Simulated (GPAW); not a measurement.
BeS (F-43m): how ε∞ follows the gap

The empty bands of BeS (F-43m) are shifted up rigidly by Δ, and ε∞ is computed for each shift.

Cell: a, b, c = 3.429, 3.429, 3.429 Å (primitive vectors), 2 atoms.

Method: GPAW 26.7.0, PBE, RPA, k-mesh 12×12×12, local fields up to 50 eV, Lorentzian half width 0.15 eV.

Launch of the response step: `OMP_NUM_THREADS=1 python df.py`. The series took 2.1 min in all, its band step included, on 1 thread of Intel(R) Xeon(R) Processor @ 2.50GHz (Skylake/Cascade Lake) (shared host).

```
Δ (eV)     ε∞
  0.00      ?
  0.40  4.773
  0.80  4.607
  1.20  4.457
  1.60  4.319
  2.00  4.192
```

With one effective transition at E₀ and fixed dipole strength, ε∞ − 1 = A/(E₀ + Δ), so 1/(ε∞ − 1) is linear in Δ.

Working, on the rows shown:

| x = Δ (eV) | y = 1/(ε∞ − 1) |
| --- | --- |
| 0.4 | 0.265041 |
| 0.8 | 0.277239 |
| 1.2 | 0.289268 |
| 1.6 | 0.301296 |
| 2 | 0.313283 |

Means: x̄ = 1.2, ȳ = 0.28923. Σ(x − x̄)(y − ȳ) = 0.04822, Σ(x − x̄)² = 1.6. Slope = 0.04822 / 1.6 = 0.03014; intercept = ȳ − slope · x̄ = 0.25306. Turned back into ε∞, the line misses the rows shown by at most 0.0011.

Task: Fill in the last column of the withheld row.

Result: At x = 0 the line gives y = 0.25306, that is 4.952. The run gave 4.955, so the extrapolation is off by 0.0034, 0.4 % of the range in the table.

Refitted with all rows, the slope is 0.03021 and the intercept 0.25295. These give E₀ = intercept/slope = 8.4 eV. Over the first step ε∞ falls by 9 % per eV. The cell comes from an older database entry, whose edges can be off by a per cent or so. Excitons are left out; PBE gaps are as a rule too small. The values come from a sum over the points of one k-mesh and carry its error, which grows as the direct gap shrinks. The local-field cutoff holds few shells of reciprocal vectors for this small cell, so ε∞ can read a few per cent high.

[Logs are printed without paths, hosts, clocks, repeated set-up lines and the standing remarks that a program may print on its own settings, such as how far it seeks lower states.]
